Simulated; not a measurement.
# P_Al (+2) in a 80-atom cell of Al2O3 (R-3c), part 2 of 2

Wanted: the geometry of P_Al at charge +2 in Al2O3 (R-3c), and the states that it brings. We take a cell of 80 host atoms with 1 Al taken out and 1 P put in.

Plane-wave PAW DFT, PBEsol; relaxation and single points of a defect supercell at fixed charge in a uniform background.

So far: Starting point; Relaxation, PBEsol.

**3. Single point**

Level of this step: plane-wave PAW DFT, PBEsol; single point of a charged defect supercell on the structure relaxed with PBEsol; PAW set soft_1.

The relaxed structure is kept and the sampling changed to a 2×2×2 shifted mesh. This run also reports how far each state near the gap is spread.

The sampling is now a 2×2×2 shifted mesh.

Contents of qp2.point/input.yaml:

```yaml
crystal:
  checkpoint: "../qp2.relax.run"
  host: checkpoint
total_charge: 2
basis:
  ecutwfc: 420
  xc_grid: 2
hamiltonian:
  xc: pbesol
  pseudopotentials: { kind: paw, paw: { folder: soft_1 }, xc_functional: pbe }
kpoints:
  mp_grid: { grid: [2, 2, 2], shift: [0.5, 0.5, 0.5] }
scf:
  occupations: { method: fermi_dirac, width: 0.01 }
  max_iter: 80
output:
  forces: true
  eigenvalues: true
  charged_corrections:
    epsilon: [3.29, 3.29, 3.26]
    static_epsilon: [9.66, 9.66, 11.75]
    defect_position: [0.426023, 0.426023, 0.426023]
  eigenstates: { localisation: true }
  populations: true
  band_densities: [{ bands: [v1, v1] }, { bands: [c1, c1] }]
  write_density: true
  write_potential: true
  volumetric_format: npy
checkpoint:
  read: "../qp2.relax.run"
  write: "../qp2.point.run"
  compress: false
  write_wavefunctions: false
  write_every: 100000
```

Started as:

```bash
$ dft run input.yaml --threads 4 --pin off --max-ram 7536MiB --backend cpu --events-out ev --progress --plain --runs-dir out
```

Numbers of over 12 decimals in the logs are rounded to 6 here.

Log:

```text
[...]
Warning: the atoms were moved onto the symmetric positions of the space group found under crystal.symmetry.tolerance 1.0e-5 (fractional; [...]
Warning: checkpoint.read: the run can stay near the saved state's solution: 67 site(s) moved relative to the saved geometry (max |Δs| = 5.844e-6 fractional); [...]
crystal.checkpoint: the structure is that of <dir>, a `relax` run, at its step 6: its result, under pbesol at a charge of 2 e; 80 atoms read, 0 with a starting moment; crystal.structure_sha256 for this input is
[...]
Crystal: 80 atoms, lattice volume = 684.717 Å³
Basis set: ecut = 420 eV, 13355 PW (Γ), exchange–correlation on 144×144×144 points (8 copies of the dense FFT grid, shifted against one another)
Bands: 272, of which v1, the nominal top of the filled ones, is band 192 counted from 1 (191 counted from 0)
Symmetry: 3 space group operations
[...]
k-points: 2 of 8 (time reversal used)
[...]
iter 1 solved again at ethr=4.37e-7 eV; its pass at ethr=3.10e-3 eV (dr2=1.68e-3 eV) is discarded
[...]
SCF iter   6: F=-44062.603301 eV  HF=-44062.603301 eV  |F-HF|=2.50e-9  |Δ(HF+E_count)|=   8.46e-8  Δρ=1.26e-6  dr2=8.59e-9  ethr=2.60e-11  ⟨swp⟩=7.0  Hψ=3159  notcnv=0
SCF 1 converged in 6 iterations: F = -44062.603301 eV  dr2 = 8.59e-9
[...]
SCF converged after 6 iterations
Free energy (F): -44062.603301 eV
[...]
Internal energy: -44062.603301 eV  (E = F + TS)
E sigma→0 (E₀):  -44062.603301 eV
Fermi energy:    10.333844 eV
[...]
--- Forces (eV/Å), atoms counted from 1 ---
  atom   1  Al    -0.00000000    -0.00000000     0.00991990
  atom   2  P      0.00000000     0.00000000    -0.02452237
  [... 15 atoms left out ...]
  atom  18  O     -0.00803797     0.00998511    -0.00377675
  [... 1 atom left out ...]
  atom  20  O     -0.01940840    -0.01079025     0.01487859
  [... 4 atoms left out ...]
  atom  25  O      0.01266635     0.00196853    -0.00377675
  atom  26  O      0.00035957     0.02220329     0.01487859
  [... 6 atoms left out ...]
  atom  33  Al     0.00189235     0.00207630     0.00453011
  [... 13 atoms left out ...]
  atom  47  O     -0.00462838    -0.01195364    -0.00377675
  [... 1 atom left out ...]
  atom  49  O      0.01904883    -0.01141305     0.01487859
  [... 13 atoms left out ...]
  atom  63  Al     0.00085195    -0.00267697     0.00453011
  [... 17 atoms left out ...]
  max |Σ_I F_I| component: 3.93e-6 eV/Å
[...]
F Makov-Payne    = n/a  (the rows are of the electrons' constant alone; dft place-levels tells what screens the charge)
[...]
--- Band table (eV) ---
[...]
--- Löwdin populations: 80 sites ---
  site symbol       q [e]
     0     Al      1.7236
     1      P      3.0475
  [... 15 atoms left out ...]
    17      O      6.6867
  [... 1 atom left out ...]
    19      O      6.6744
  [... 4 atoms left out ...]
    24      O      6.6867
    25      O      6.6744
  [... 6 atoms left out ...]
    32     Al      1.7380
  [... 13 atoms left out ...]
    46      O      6.6867
  [... 1 atom left out ...]
    48      O      6.6744
  [... 13 atoms left out ...]
    62     Al      1.7380
  [... 17 atoms left out ...]
  spilling = 0.008069 (of n_electrons = 384.000000)
--- Band densities, each state counted as filled ---
  window                                       electrons  max residual (eV)  cut levels
  bands: [v1, v1]                               2.000000             3.0e-9           0
  bands: [c1, c1]                               2.000000             4.6e-5           0
```

It took 36 s on 4 threads of Arm Neoverse V1, shared host; peak memory 2.1 GiB.

Under PBEsol at a 2×2×2 shifted mesh the largest force component on this structure is 0.02 eV/Å.

From eigenstates.tsv, first k-point; energies on the run's zero. The participation number counts the atoms that a state is spread over, of 80; bands count from 0.

```csv
spin,band,energy (eV),occupation,participation,largest share on,share
both,186,7.309,2.00,26.6,O36,0.09
both,187,7.344,2.00,21.2,O19,0.09
both,188,7.351,2.00,40.1,O15,0.04
both,189,7.390,2.00,26.7,O19,0.07
both,190,7.508,2.00,38.9,O36,0.05
both,191,7.520,2.00,42.7,O36,0.04
both,192,13.145,0.00,15.8,P2,0.20
both,193,14.301,0.00,38.1,P2,0.11
both,194,15.286,0.00,68.3,P2,0.04
both,195,15.997,0.00,50.2,P2,0.08
both,196,16.010,0.00,27.4,P2,0.13
```

Under PBEsol at the first k-point of a 2×2×2 shifted mesh, the highest filled state is spread over 43 of 80 atoms, and the lowest empty one, 5.62 eV above it, is spread over 16 of 80 atoms.

Löwdin populations of the atoms near the centre, and their excess over far atoms of the same element, which can also hold differences between inequivalent host sites (the log counts sites from 0):

```
atom  distance from the centre (Å)  electrons  excess
  P2                          0.10      3.048       -
 O26                          1.64      6.674  -0.091
 O20                          1.64      6.674  -0.091
 O49                          1.65      6.674  -0.091
 O25                          1.87      6.687  -0.078
 O47                          1.88      6.687  -0.078
 O18                          1.88      6.687  -0.078
 Al1                          2.77      1.724  -0.007
```

Smooth density of the highest filled band in the ac plane at fractional y = 0.426, through the centre, with atoms of P and O and Al within 0.45 Å of it.

Ten steps, logarithmic in the rise over the least value, from '0' (0.000 Å⁻³) to '9' (0.070 Å⁻³), each cell a mean:
```
11101232100000122102332100000
11111344321000122201455320000
01110134431000001110255531000
00000012331000000000024431011
21000000110122100000012210122
32100000000145410001221100244
63210001000135622102454310357
86320023320014555301478752147
56421024663101345410368985213
23320002565200012210125786411
01100000123210000000001245420
00000000000100000000000012210
01000111000000000001221000000
01100022210000000001344210000
00110012210000000000244420000
10000000110000000000023320111
21000000000011000000001110133
42100110000023200000011000245
52210233210024521000233200257
76310246642002442100256630136
56420035775200122100147863013
23320002466410000000013564100
00000000123310000000000122100
00001110001110010001110000000
```
Columns run along a (10.3 Å), rows up along c (10.3 Å). Atoms in or near the plane, at fractional coordinates: P at (0.42, 0.42), O at (0.03, 0.22), O at (0.28, 0.12), Al at (0.43, 0.92), O at (0.03, 0.72), O at (0.30, 0.61), Al at (0.92, 0.43), O at (0.52, 0.23), O at (0.78, 0.13), Al at (0.93, 0.93), O at (0.53, 0.72), O at (0.78, 0.63).

Smooth density of the lowest empty band in the ac plane at fractional y = 0.426, through the centre, with atoms of P and O and Al within 0.45 Å of it.

Values in Å⁻³, 13 rows by 16 columns, each cell a mean:
```
0.00 0.00 0.00 0.00 0.00 0.00 0.00 0.00 0.00 0.00 0.00 0.00 0.00 0.00 0.00 0.00
0.00 0.00 0.00 0.00 0.00 0.00 0.00 0.00 0.00 0.00 0.00 0.00 0.00 0.00 0.00 0.00
0.00 0.00 0.01 0.02 0.01 0.00 0.00 0.00 0.00 0.00 0.00 0.00 0.00 0.00 0.00 0.00
0.00 0.00 0.00 0.01 0.02 0.01 0.00 0.00 0.00 0.00 0.00 0.00 0.00 0.00 0.00 0.00
0.00 0.00 0.00 0.00 0.02 0.03 0.00 0.00 0.00 0.00 0.00 0.00 0.00 0.00 0.00 0.00
0.00 0.00 0.00 0.00 0.02 0.11 0.02 0.00 0.00 0.00 0.00 0.00 0.00 0.00 0.00 0.00
0.00 0.00 0.00 0.00 0.01 0.12 0.10 0.05 0.00 0.00 0.00 0.00 0.00 0.00 0.00 0.00
0.00 0.00 0.00 0.00 0.01 0.11 0.18 0.11 0.04 0.00 0.00 0.00 0.00 0.00 0.00 0.00
0.00 0.00 0.00 0.00 0.00 0.01 0.10 0.16 0.07 0.00 0.00 0.00 0.00 0.00 0.00 0.00
0.00 0.00 0.00 0.00 0.00 0.00 0.00 0.04 0.05 0.00 0.00 0.00 0.00 0.00 0.00 0.00
0.00 0.00 0.00 0.00 0.00 0.00 0.00 0.00 0.02 0.01 0.00 0.00 0.00 0.00 0.00 0.00
0.00 0.00 0.00 0.00 0.00 0.00 0.00 0.00 0.02 0.01 0.00 0.00 0.00 0.00 0.00 0.00
0.00 0.00 0.00 0.00 0.00 0.00 0.00 0.00 0.00 0.01 0.01 0.00 0.00 0.00 0.00 0.00
```
Columns run along a (10.3 Å), rows up along c (10.3 Å). Atoms in or near the plane, at fractional coordinates: P at (0.42, 0.42), O at (0.03, 0.22), O at (0.28, 0.12), Al at (0.43, 0.92), O at (0.03, 0.72), O at (0.30, 0.61), Al at (0.92, 0.43), O at (0.52, 0.23), O at (0.78, 0.13), Al at (0.93, 0.93), O at (0.53, 0.72), O at (0.78, 0.63).

Valence density in the ac plane at fractional y = 0.426, through the centre, with atoms of P and O and Al within 0.45 Å of it. It is the smooth field of the valence electrons, not physical close to the nuclei.

Values in e/Å³, 13 rows by 16 columns, each cell a mean:
```
0.2 0.1 0.2 0.4 0.4 0.2 0.1 0.1 0.2 0.1 0.2 0.4 0.5 0.2 0.1 0.1
0.2 0.2 0.1 0.4 0.7 0.4 0.2 0.1 0.2 0.2 0.1 0.3 0.7 0.4 0.2 0.1
0.4 0.1 0.1 0.1 0.2 0.3 0.3 0.6 0.4 0.1 0.1 0.2 0.2 0.2 0.3 0.7
2.8 0.6 0.1 0.3 0.6 0.3 0.3 1.6 2.6 0.6 0.2 0.6 1.1 0.4 0.3 1.7
1.5 1.0 0.2 0.5 3.3 2.7 0.3 0.4 1.5 0.9 0.2 0.6 3.3 2.3 0.3 0.3
0.1 0.2 0.1 0.2 1.1 2.7 0.9 0.1 0.1 0.2 0.1 0.1 0.6 1.3 0.5 0.1
0.1 0.1 0.1 0.3 0.4 0.7 0.7 0.4 0.2 0.1 0.1 0.3 0.2 0.2 0.2 0.1
0.2 0.2 0.1 0.5 0.9 0.7 0.3 0.4 0.5 0.2 0.2 0.5 0.7 0.3 0.1 0.1
0.2 0.1 0.1 0.2 0.4 0.4 0.5 0.7 0.4 0.2 0.1 0.2 0.4 0.3 0.3 0.3
1.3 0.2 0.1 0.3 0.4 0.2 0.4 1.9 1.6 0.3 0.1 0.3 0.4 0.2 0.4 1.4
3.0 1.0 0.2 0.7 2.5 1.1 0.2 1.0 2.8 0.9 0.2 0.8 2.5 1.1 0.2 1.1
0.4 0.5 0.2 0.3 1.9 2.4 0.5 0.1 0.3 0.4 0.2 0.3 1.8 2.2 0.4 0.1
0.1 0.1 0.1 0.1 0.2 0.5 0.4 0.1 0.1 0.1 0.1 0.2 0.2 0.4 0.3 0.1
```
Columns run along a (10.3 Å), rows up along c (10.3 Å). Atoms in or near the plane, at fractional coordinates: P at (0.42, 0.42), O at (0.03, 0.22), O at (0.28, 0.12), Al at (0.43, 0.92), O at (0.03, 0.72), O at (0.30, 0.61), Al at (0.92, 0.43), O at (0.52, 0.23), O at (0.78, 0.13), Al at (0.93, 0.93), O at (0.53, 0.72), O at (0.78, 0.63).

From the caveats of place-levels on the PBEsol run of this state at a 2×2×2 shifted mesh, each cut to its opening words:

- charge +2: it parts from the run at its places by a charge that spreads by about 1.9 Å along one vector (1.4 Å or more is wide), by its potential at epsilon [3.29, 3.29, [...]
- charge +2: its displacements don't fall off away from the defect: farther atoms stand 0.015 Å off the host's places

**4. Results**

```yaml
charge: +2
total_moment: none, the run has no spin polarisation
energy_gained_in_the_first_finished_relaxation_of_this_state_as_set_up: 5.34 eV, from the randomly displaced start
largest_displacement_from_the_ideal_sites: 0.22 Å
neighbours_of_p2: O 1.69, O 1.69, O 1.69, O 1.81, O 1.81, O 1.81 Å
move_of_p2_off_its_site: 0.10 Å
highest_filled_state_at_the_first_k_point: spread over 43 of 80 atoms
lowest_empty_state_at_the_first_k_point: 5.62 eV above it, spread over 16 of 80 atoms
```

**Reading.** At charge +2 the cell relaxes by 5.34 eV from its start (a figure that depends in part on that start) in its first finished relaxation; after the last one (PBEsol) atoms stand up to 0.22 Å from the ideal sites; at the first k-point the highest filled state is spread over 43 of 80 atoms and the lowest empty one lies 5.62 eV above it. place-levels (PBEsol) holds charge +2 at 0 μB, and puts (+2/+1) at 3.79 eV (no change of the lowest state) above the valence top, with a gap of 6.04 eV. The energy fell by 5.336 eV from the randomly displaced start; against the sites as typed, O26 ends farthest off, by 0.22 Å, once the mean shift is taken out. Against a neutral run at the same places, place-levels reads the difference in charge as wide (1.93 Å where it is widest against the cell, wide from 1.36 Å); the carrier so read can be that of either run. Limits: PBEsol makes the gap too small and tends to spread out bound carriers.

[Logs are printed without paths, hosts, clocks, repeated set-up lines and the standing remarks that a program may print on its own settings, such as how far it seeks lower states.]

[Hosts, paths, dates, database ids (printed as entryN), source tags and the programs' standing remarks are cut or masked in the printed files.]

[A defect's name tells the site on which it was built; relaxed atoms can leave that site.]

[For some hosts the program warned that the k-mesh of the response run may be too coarse for force constants and the static dielectric constant; such warnings are not shown here.]
